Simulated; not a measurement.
# LaTaN2O (C2/m): the dielectric response by several routes

Wanted: ε∞ of LaTaN2O (C2/m) from perturbation theory, a sum over states and the RPA step of G0W0, with cost.

Main program and level: unnamed code; linear response on LDA, plane waves, PAW.

### 1. The starting structure

It takes space group C2/m (No. 12, monoclinic). The conventional cell has a = 7.967 Å, b = 8.071 Å, c = 5.735 Å, α = 90.00°, β = 133.64°, γ = 90.00°. Nearest to La lie 7 N at 2.47 to 3.17 Å and 4 O at 2.60 to 3.24 Å. Nearest to Ta lie 2 O at 2.05 Å and 4 N at 2.08 Å. Nearest to N lie 2 Ta at 2.08 Å and 4 La at 2.71 to 2.97 Å. Nearest to N lie 2 Ta at 2.08 Å and 3 La at 2.47 to 3.17 Å. O has 2 Ta at 2.05 Å and 4 La at 2.60 to 3.24 Å nearest. Farther neighbours and most contacts between anions are not listed.

Coordinates:

```cif
data_structure
_symmetry_space_group_name_H-M 'C2/m'
_symmetry_Int_Tables_number 12
_cell_length_a 7.9669
_cell_length_b 8.0708
_cell_length_c 5.7346
_cell_angle_alpha 90.000
_cell_angle_beta 133.641
_cell_angle_gamma 90.000
_cell_volume 266.85
loop_
_atom_site_label
_atom_site_type_symbol
_atom_site_symmetry_multiplicity
_atom_site_Wyckoff_symbol
_atom_site_fract_x
_atom_site_fract_y
_atom_site_fract_z
_atom_site_occupancy
La1 La 4 i 0.24957 0.00000 0.50691 1
Ta1 Ta 4 e 0.25000 0.25000 0.00000 1
N1 N 4 h 0.50000 0.26880 0.50000 1
N2 N 4 i 0.32555 0.00000 0.03148 1
O1 O 4 g 0.50000 0.68911 0.00000 1
```

The cell and positions are those that the Materials Project relaxed with its own functionals (PBE, PBE+U or r2SCAN), kept fixed. Spin-orbit coupling is left out unless a step names it. The default PAW set here is soft_2. Its files were made with PBE.

### 2. Response to a homogeneous field

ε∞ sets how strongly the crystal screens. Perturbation theory gives it with local fields and without a sum over empty bands.

This step: dielectric response by perturbation theory, LDA, plane waves, PAW.

input.yaml reads:

```yaml
crystal:
  lattice:
    - [3.983451, -4.035399, 0.0]
    - [3.983451, 4.035399, 0.0]
    - [-3.95767, 0.0, 4.150066]
  atoms:
    - { symbol: La, position: [0.249566, 0.249566, 0.506906] }
    - { symbol: La, position: [0.750434, 0.750434, 0.493094] }
    - { symbol: Ta, position: [0.0, 0.5, 0.0] }
    - { symbol: Ta, position: [0.5, 0.0, 0.0] }
    - { symbol: "N", position: [0.2312, 0.7688, 0.5] }
    - { symbol: "N", position: [0.325549, 0.325549, 0.031479] }
    - { symbol: "N", position: [0.7688, 0.2312, 0.5] }
    - { symbol: "N", position: [0.674451, 0.674451, 0.968521] }
    - { symbol: O, position: [0.810894, 0.189106, 0.0] }
    - { symbol: O, position: [0.189106, 0.810894, 0.0] }
kpoints:
  mp_grid: { grid: [4, 4, 6] }
hamiltonian:
  xc: lda
scf:
  occupations: { method: fixed }
dielectric: {}
```

Started as:

```sh
dft run input.yaml --threads 3 --pin off --max-ram 92160MiB --backend cuda --events-out ev --progress --plain --runs-dir out --devices 1 --max-vram 13GiB
```

Numbers of over 12 decimals in the logs are rounded to 6 here.

Output:

```text
GPUs: using 1 of 1 available (devices: 1).
Engine: dft, x86_64-unknown-linux-gnu
Pseudopotentials: kind: paw
Pseudopotential: La, paw, valence charge 11, recommended cutoff 420 eV (normal), La.paw
Pseudopotential: Ta, paw, valence charge 13, recommended cutoff 420 eV (normal), Ta.paw
Pseudopotential: N, paw, valence charge 5, recommended cutoff 420 eV (normal), N.paw
Pseudopotential: O, paw, valence charge 6, recommended cutoff 420 eV (normal), O.paw
Functional definition: SPW92
  exchange = slater_x
  correlation = pw_c
device memory: the entry about to start is reckoned to put 2.9 GiB on a device that reports 52.5 GiB free (of which the cap on the GPU budget leaves the run 13.0 GiB)
GPU FFT provider: cuFFT
GPU libraries: cuBLAS 13.8.2, cuFFT 12.4.0, cuSOLVER 12.3.4
Crystal: 10 atoms, lattice volume = 133.423 Å³
Basis set: ecut = 420 eV, 2631 PW (Γ), exchange–correlation on 80×80×80 points (8 copies of the dense FFT grid, shifted against one another)
Bands: 50, of which v1, the nominal top of the filled ones, is band 40 counted from 1 (39 counted from 0)
Symmetry: 4 space group operations
k-points: 52 of 96 (irreducible under 1 space group operation, time reversal used)
Non-local potential: La, projectors of the file, l = 0: 3, l = 1: 2, l = 2: 2, l = 3: 3
Non-local potential: Ta, projectors of the file, l = 0: 3, l = 1: 2, l = 2: 2, l = 3: 1
Non-local potential: N, projectors of the file, l = 0: 2, l = 1: 2, l = 2: 1
Non-local potential: O, projectors of the file, l = 0: 2, l = 1: 2, l = 2: 1
PAW form: soft (Blöchl's): semilocal exchange-correlation on the pseudo side does not see the compensation charge
PAW frozen core: La, regenerated for the run's functional, and the local potential with it (the file was generated under x = pbe(κ = 0.804, μ = 0.219515), c = pbe(β = 0.066725))
PAW frozen core: Ta, regenerated for the run's functional, and the local potential with it (the file was generated under x = pbe(κ = 0.804, μ = 0.219515), c = pbe(β = 0.066725))
PAW frozen core: N, regenerated for the run's functional, and the local potential with it (the file was generated under x = pbe(κ = 0.804, μ = 0.219515), c = pbe(β = 0.066725))
PAW frozen core: O, regenerated for the run's functional, and the local potential with it (the file was generated under x = pbe(κ = 0.804, μ = 0.219515), c = pbe(β = 0.066725))
PAW one-centre angular grid: La, 590 points (default); XC on 64 Gauss nodes
PAW one-centre angular grid: Ta, 590 points (default); XC on 64 Gauss nodes
PAW one-centre angular grid: N, 110 points (default); XC on 64 Gauss nodes
PAW one-centre angular grid: O, 110 points (default); XC on 64 Gauss nodes
Initial density: superposition of atomic densities (neutral atoms: chi_scale 0, normalization atom), corrected by the library's trained network
Initial wavefunctions: pseudopotential atomic-orbital guess
GPU buffer pool allocated for 64000 grid points (all kernels)
GPU transforms: local potential and band sums: pruned to the plane-wave sphere, on 40×40×40
Functional: x = slater, c = lda
SCF iter   1: F=—  HF=-34139.042496 eV  |F-HF|=—  |Δ(HF+E_count)|=         —  Δρ=1.37e-2  dr2=2.42e-1  ethr=1.77e-3  ⟨swp⟩=4.0  Hψ=9125  notcnv=0  defer=387
preconditioner: auto → Resta (q_TF=auto, 2.505 Å⁻¹)  ε∞=6.6  [insulator: Δε(μ)=0.471 eV  Ē_g=10.561 eV  n_scr=26 (ndim 8)  ℏωp=24.9 eV  f_vac=0.000  ε∞_Penn≈6.6]
SCF iter   2: F=—  HF=-34138.993820 eV  |F-HF|=—  |Δ(HF+E_count)|=   4.87e-2  Δρ=4.84e-3  dr2=1.49e-2  ethr=3.03e-4  ⟨swp⟩=2.8  Hψ=4803  notcnv=0  defer=404
SCF iter   3: F=—  HF=-34138.990645 eV  |F-HF|=—  |Δ(HF+E_count)|=   3.17e-3  Δρ=2.15e-3  dr2=2.98e-3  ethr=1.86e-5  ⟨swp⟩=2.9  Hψ=4081  notcnv=0  defer=416
SCF iter   4: F=—  HF=-34138.990074 eV  |F-HF|=—  |Δ(HF+E_count)|=   5.70e-4  Δρ=3.85e-4  dr2=1.41e-4  ethr=3.73e-6  ⟨swp⟩=3.0  Hψ=4384  notcnv=0  defer=416
SCF iter   5: F=—  HF=-34138.990001 eV  |F-HF|=—  |Δ(HF+E_count)|=   7.30e-5  Δρ=1.68e-4  dr2=3.70e-5  ethr=1.76e-7  ⟨swp⟩=2.0  Hψ=4059  notcnv=0  defer=416
SCF iter   6: F=—  HF=-34138.989994 eV  |F-HF|=—  |Δ(HF+E_count)|=   7.19e-6  Δρ=4.05e-5  dr2=2.05e-6  ethr=4.62e-8  ⟨swp⟩=2.0  Hψ=3490  notcnv=0  defer=405
SCF iter   7: F=—  HF=-34138.990011 eV  |F-HF|=—  |Δ(HF+E_count)|=   1.70e-5  Δρ=1.05e-5  dr2=1.65e-7  ethr=2.57e-9  ⟨swp⟩=2.0  Hψ=3630  notcnv=0  defer=385
SCF iter   8: F=—  HF=-34138.990011 eV  |F-HF|=—  |Δ(HF+E_count)|=   3.36e-9  Δρ=3.53e-6  dr2=1.74e-8  ethr=2.06e-10  ⟨swp⟩=2.1  Hψ=4139  notcnv=0  defer=385
SCF iter   9: F=—  HF=-34138.990011 eV  |F-HF|=—  |Δ(HF+E_count)|=  6.18e-10  Δρ=2.91e-6  dr2=1.33e-8  ethr=2.18e-11  ⟨swp⟩=2.0  Hψ=3817  notcnv=0  defer=385
SCF iter  10: F=—  HF=-34138.990011 eV  |F-HF|=—  |Δ(HF+E_count)|=   2.60e-9  Δρ=3.48e-7  dr2=1.46e-10  ethr=1.66e-11  ⟨swp⟩=2.0  Hψ=3465  notcnv=0  defer=385
SCF iter  11: F=-34138.990011 eV  HF=-34138.990011 eV  |F-HF|=3.64e-11  |Δ(HF+E_count)|=  2.18e-11  Δρ=1.73e-7  dr2=4.08e-11  ethr=1.00e-12  ⟨swp⟩=15.5  Hψ=12198  notcnv=0
SCF 1 converged in 11 iterations: F = -34138.990011 eV  dr2 = 4.08e-11
  greatest PAW one-centre occupation: 1.000 electrons in one spin orbital (limit 2), on the Ta atom at site 3 (counted from 0), in its partial waves of l = 0
the response reads at least the filled bands of the reference SCF and the lowest empty band at each k-point, and that SCF's band table does not vouch for those bands. The notice of the band table in this run's record says why
device memory: the entry about to start is reckoned to put 0.8 GiB on a device that reports 53.9 GiB free (of which the cap on the GPU budget leaves the run 12.9 GiB)
NSCF: frozen V_eff on 1 k-points
device memory: the entry about to start is reckoned to put 0.8 GiB on a device that reports 53.8 GiB free (of which the cap on the GPU budget leaves the run 12.9 GiB)
NSCF: frozen V_eff on 1 k-points
device memory: the entry about to start is reckoned to put 0.8 GiB on a device that reports 53.5 GiB free (of which the cap on the GPU budget leaves the run 12.9 GiB)
NSCF: frozen V_eff on 1 k-points
device memory: the entry about to start is reckoned to put 0.8 GiB on a device that reports 53.5 GiB free (of which the cap on the GPU budget leaves the run 12.9 GiB)
NSCF: frozen V_eff on 1 k-points
device memory: the entry about to start is reckoned to put 0.1 GiB (of the 0.2 GiB reckoned in all, the device holds 0.1 GiB already) on a device that reports 53.4 GiB free (of which the cap on the GPU budget leaves the run 12.9 GiB)
device memory: the entry about to start is reckoned to put 2.3 GiB (of the 2.4 GiB reckoned in all, the device holds 0.1 GiB already) on a device that reports 53.5 GiB free (of which the cap on the GPU budget leaves the run 12.9 GiB)
DFPT response loops at Γ: preconditioner auto → Resta (q_TF=auto, 2.505 Å⁻¹)  ε∞=10.1 (no band partly filled); β = 1.00, the filter's whole step (`scf.mixing.beta` (0.50) is not read by the response loops at its default; to damp them type it under 1.00, their step now; it binds the ground state too); Broyden in place of MSR1
── the response to a field inside a basis, on 8×8×10 k-points: an SCF that follows is theirs, and a resumed run solves both again ──
device memory: the entry about to start is reckoned to put 1.0 GiB on a device that reports 62.9 GiB free (of which the cap on the GPU budget leaves the run 12.9 GiB)
GPU FFT provider: cuFFT
GPU libraries: cuBLAS 13.8.2, cuFFT 12.4.0, cuSOLVER 12.3.4
Bands: 41, of which v1, the nominal top of the filled ones, is band 40 counted from 1 (39 counted from 0)
k-points: 180
Initial density: handed on by an earlier stage of this run
Initial wavefunctions: pseudopotential atomic-orbital guess (no wavefunctions were taken with the density)
GPU buffer pool allocated for 64000 grid points (all kernels)
GPU transforms: band sums: pruned to the plane-wave sphere, on 40×40×40
Eigensolver: Dense (180 Hₖ)
SCF iter   1: F=—  HF=-34138.883014 eV  |F-HF|=—  |Δ(HF+E_count)|=         —  Δρ=4.72e-4  dr2=9.74e-5  ethr=1.00e-1
preconditioner: auto → Resta (q_TF=auto, 2.505 Å⁻¹)  ε∞=7.9  [insulator: Δε(μ)=0.703 eV  Ē_g=9.484 eV  n_scr=26 (ndim 8)  ℏωp=24.9 eV  f_vac=0.000  ε∞_Penn≈7.9]
SCF iter   2: F=—  HF=-34138.883025 eV  |F-HF|=—  |Δ(HF+E_count)|=   1.15e-5  Δρ=2.59e-4  dr2=3.26e-5  ethr=1.22e-7
SCF iter   3: F=—  HF=-34138.883033 eV  |F-HF|=—  |Δ(HF+E_count)|=   7.95e-6  Δρ=9.70e-5  dr2=9.65e-6  ethr=4.07e-8
SCF iter   4: F=—  HF=-34138.883031 eV  |F-HF|=—  |Δ(HF+E_count)|=   1.88e-6  Δρ=1.33e-5  dr2=1.80e-7  ethr=1.21e-8
SCF iter   5: F=-34138.883031 eV  HF=-34138.883031 eV  |F-HF|=6.15e-9  |Δ(HF+E_count)|=   1.94e-8  Δρ=4.46e-6  dr2=2.39e-8  ethr=2.25e-10
SCF 1 converged in 5 iterations: F = -34138.883031 eV  dr2 = 2.39e-8
device memory: the entry about to start is reckoned to put 0.1 GiB (of the 0.8 GiB reckoned in all, the device holds 0.7 GiB already) on a device that reports 61.7 GiB free (of which the cap on the GPU budget leaves the run 12.4 GiB)
device memory: the entry about to start is reckoned to put 5.8 GiB on a device that reports 65.4 GiB free (of which the cap on the GPU budget leaves the run 12.7 GiB)
DFPT response loops at Γ: preconditioner auto → Resta (q_TF=auto, 2.505 Å⁻¹)  ε∞=9.2 (no band partly filled); β = 1.00, the filter's whole step (`scf.mixing.beta` (0.50) is not read by the response loops at its default; to damp them type it under 1.00, their step now; it binds the ground state too); Broyden in place of MSR1
SCF converged after 11 iterations
Free energy (F): -34138.990011 eV
Harris-Foulkes:  -34138.990011 eV  (|F-HF|=3.64e-11)
Internal energy: -34138.990011 eV  (E = F + TS)
E sigma→0 (E₀):  -34138.990011 eV
Fermi energy:    13.281649 eV
--- Per-component energies (eV) ---
  E_band       = -227.284519
  E_kinetic    = 1975.616829
  E_local      = -3259.394187  (includes V_loc(G=0)·N_el)
  E_nonlocal   = 526.747850
  E_hartree    = 1123.490234
  E_xc         = -1092.681153
  E_vxc        = -1192.626027  (∫ρ·V_xc dr)
  E_paw        = -27552.298386  (= ΣΔE_a)
  E_vpaw       = -524.615290  (= ΣTr[D̂ρ^β])
  E_aug_tail   = 0.005768  (compensation charges beyond the density's cutoff)
  E_ewald      = -5862.154222
  E_core_change = 1.677257  (= ΣΔE_core)
  E_smearing   = -0.000000  (= −TS)
  E_closure    = 0.000000  (closes the sum)
  Σ components = -34138.990011   (vs F -34138.990011, Δ=0.00e0)
--- Band table (eV; the first three rows and the last of 52) ---
  k-point 0: bands = [... 36 lower, 12.4332, 12.7272, 12.8754, 13.2816, 14.0568, 14.1735, 14.1799, 15.3023, ... 6 higher]
  k-point 1: bands = [... 36 lower, 12.4050, 12.4238, 12.6347, 12.8875, 14.1976, 14.7070, 14.7458, 15.5075, ... 6 higher]
  k-point 2: bands = [... 36 lower, 11.9549, 12.0156, 12.4028, 12.7736, 14.2640, 15.5665, 15.7141, 15.9480, ... 6 higher]
  k-point 51: bands = [... 36 lower, 11.1117, 13.0591, 13.1064, 13.2370, 14.0071, 15.7372, 15.8333, 16.2313, ... 6 higher]
--- Dielectric response (ions clamped): 3 representative field directions + reference, inside a basis on a mesh of 640 k-points (Σ response iterations 15) ---
  ε∞ (high-frequency dielectric tensor):
        8.537587     0.000000     0.199148
        0.000000    14.421359    -0.000000
        0.199148    -0.000000    13.790547
  Born effective charges Z* (e; rows j = field, columns β = displacement):
    site 0:
         4.63372    0.00000    0.16269
         0.00000    3.71720    0.00000
         0.15113   -0.00000    4.23704
    site 1:
         4.63372    0.00000    0.16269
         0.00000    3.71720    0.00000
         0.15113   -0.00000    4.23704
    site 2:
         6.69042    0.17132    0.14935
        -1.46118   11.43127   -0.27966
         0.16572    0.37723   10.86947
    site 3:
         6.69042   -0.17132    0.14935
         1.46118   11.43127    0.27966
         0.16572   -0.37723   10.86947
    site 4:
        -3.04122   -0.00000    0.00655
        -0.00000   -4.14080   -0.00000
        -0.13076    0.00000   -7.98143
    site 5:
        -2.90734   -0.00000   -0.31364
        -0.00000   -8.51410    0.00000
        -0.16737    0.00000   -4.12524
    site 6:
        -3.04122   -0.00000    0.00655
        -0.00000   -4.14080   -0.00000
        -0.13076    0.00000   -7.98143
    site 7:
        -2.90734   -0.00000   -0.31364
        -0.00000   -8.51410    0.00000
        -0.16737    0.00000   -4.12524
    site 8:
        -5.37557   -0.00000   -0.00495
         0.00000   -2.49358   -0.00000
        -0.01872    0.00000   -2.99985
    site 9:
        -5.37557   -0.00000   -0.00495
         0.00000   -2.49358   -0.00000
        -0.01872    0.00000   -2.99985
  Z* charge neutrality: 1.618e-2 e pre-enforcement
  solved inside a basis spanned on kpoints, on 8×8×10 k-points transformed towards the longest dipole: ε∞ is read to err by 7.5e-2, Z* by 7.6e-2 e (field_mesh: kpoints solves on kpoints); Z* is corrected for what the basis lacks
```

It took 1.8 min on 1 × NVIDIA H100 80GB HBM3 (shared by 6 runs) with 3 threads of AMD EPYC 7R13 (Zen 3), shared host; peak memory 5.7 GiB.

This step gave:

```
stated error of ε∞ : 0.075
```

One over ε∞ averages 0.09, well under the quarter of exact exchange in PBE0, which by this rule of thumb may open the gap too far.

High-frequency dielectric tensor:

```
 8.54  0.00  0.20
 0.00 14.42  0.00
 0.20  0.00 13.79
```

Born effective charge (e), principal values of the symmetric part by kind of site:

```csv
atom,atoms with these values,low,middle,high,mean
La1,2,3.72,4.18,4.69,4.20
Ta3,2,6.60,10.87,11.52,9.66
N5,2,-7.98,-4.14,-3.04,-5.05
N6,2,-8.51,-4.17,-2.86,-5.18
O9,2,-5.38,-3.00,-2.49,-3.62
```

In full for N5:

```
-3.04  0.00  0.01
 0.00 -4.14  0.00
-0.13  0.00 -7.98
```

### 3. Independent-particle spectrum

The independent-particle spectrum shows where the oscillator strength lies, before excitons and local fields.

This step: independent-particle optics on LDA, plane waves, PAW.

Edit input.yaml of step 2 so:

```diff
@@ -17,3 +17,3 @@
 kpoints:
-  mp_grid: { grid: [4, 4, 6] }
+  mp_grid: { grid: [6, 6, 6] }
 hamiltonian:
@@ -22,2 +22,4 @@
   occupations: { method: fixed }
-dielectric: {}
+  n_extra_bands: 91
+output:
+  optics: { e_range: [0, 25], de: 0.1, sigma: 0.2 }
```

Output:

```text
[...]
GPUs: using 1 of 1 available (devices: 1).
[...]
GPU FFT provider: cuFFT
GPU libraries: cuBLAS 13.8.2, cuFFT 12.4.0, cuSOLVER 12.3.4
Crystal: 10 atoms, lattice volume = 133.423 Å³
Basis set: ecut = 420 eV, 2631 PW (Γ)
Bands: 131, of which v1, the nominal top of the filled ones, is band 40 counted from 1 (39 counted from 0)
Symmetry: 4 space group operations
[...]
k-points: 68 of 216
[...]
GPU buffer pool allocated for 64000 grid points (all kernels)
[...]
SCF iter   1: F=—  HF=-34139.044728 eV  |F-HF|=—  |Δ(HF+E_count)|=         —  Δρ=1.37e-2  dr2=2.41e-1  ethr=1.77e-3  ⟨swp⟩=4.0  Hψ=29951  notcnv=0  defer=5948
[...]
SCF iter  11: F=-34138.992316 eV  HF=-34138.992316 eV  |F-HF|=7.28e-12  |Δ(HF+E_count)|=  1.46e-11  Δρ=4.91e-8  dr2=2.15e-12  ethr=1.00e-12  ⟨swp⟩=12.0  Hψ=64040  notcnv=0
SCF 1 converged in 11 iterations: F = -34138.992316 eV  dr2 = 2.15e-12
[...]
Optics k sum: 0 of 68 k-points
Optics k sum: 4 of 68 k-points
[...]
Optics k sum: 68 of 68 k-points
[...]
SCF converged after 11 iterations
Free energy (F): -34138.992316 eV
[...]
Internal energy: -34138.992316 eV  (E = F + TS)
E sigma→0 (E₀):  -34138.992316 eV
Fermi energy:    13.281412 eV
[...]
--- Band table (eV; the first three rows and the last of 68) ---
  k-point 0: bands = [... 36 lower, 12.4332, 12.7262, 12.8752, 13.2814, 14.0571, 14.1738, 14.1806, 15.3023, ... 87 higher]
  k-point 1: bands = [... 36 lower, 12.4045, 12.4232, 12.6344, 12.8870, 14.1983, 14.7073, 14.7460, 15.5075, ... 87 higher]
  k-point 2: bands = [... 36 lower, 11.9544, 12.0156, 12.4023, 12.7732, 14.2647, 15.5666, 15.7142, 15.9481, ... 87 higher]
  k-point 67: bands = [... 36 lower, 11.1110, 13.0588, 13.1063, 13.2367, 14.0073, 15.7373, 15.8336, 16.2312, ... 87 higher]
```

It took 4.5 min on 1 × NVIDIA H100 80GB HBM3 (shared by 6 runs) with 3 threads; peak memory 4.8 GiB.

Numbers from this step:

```yaml
eps_infinity_without_local_fields_xx_yy_zz: 8.870, 14.98, 14.28
electrons_in_the_f_sum_xx_yy_zz: 66.61, 66.36, 66.44
bands_in_the_explicit_sum_the_static_value_is_completed_to_all_bands: 131
```

The sum gives ε∞ = 8.87, 14.98 and 14.28 without local fields.

The ε₂ has structure finer than the step of the table below, so its rows give means over 1 eV, whole bins alone (the curve runs from 0 to 25 eV). Peaks (eV: height): xx 4.2: 9.51, 7.1: 9.57; yy 3.7: 11.7, 7.4: 6.70, 8.6: 7.07, 20.9: 3.06; zz 3.4: 13.1, 7.9: 9.61, 21.8: 3.25.

Independent particles, no local fields, Gaussian width 0.2 eV. The ε₂ by photon energy; means over each step:

```csv
photon energy (eV),xx,yy,zz
1,0.380,5.04,3.30
2,2.16,8.60,9.42
3,3.92,10.1,11.8
4,8.25,10.3,9.18
5,7.55,7.48,6.06
6,6.74,5.01,5.02
7,8.87,6.15,7.98
8,7.23,5.91,8.59
9,4.42,6.26,5.54
10,3.59,3.69,4.56
11,2.91,2.57,2.64
12,1.94,1.42,1.85
13,1.63,1.13,1.01
14,1.68,1.58,1.30
15,1.67,1.61,1.58
16,1.93,1.50,1.52
17,2.08,1.79,1.49
18,2.25,2.31,1.75
19,2.28,2.18,1.62
20,1.98,2.51,1.62
21,2.41,2.86,2.54
22,2.14,2.01,2.82
23,1.26,1.14,1.20
24,0.576,0.527,0.684
```

(Continued in part 2 of 2.)

[Paths, hosts, dates, memory and timing lines, banners, echoed tables and standing remarks are left out of the program output.]

[Logs are printed without paths, hosts, clocks, repeated set-up lines and the standing remarks that a program may print on its own settings, such as how far it seeks lower states.]

[Runs of the session that timed out or met a known fault of the program may be left out.]

[Cells called generated may have been cut or substituted from an entry of the Crystallography Open Database or the Materials Project.]

[Hosts, paths, dates, database ids (printed as entryN), source tags and the programs' standing remarks are cut or masked in the printed files.]
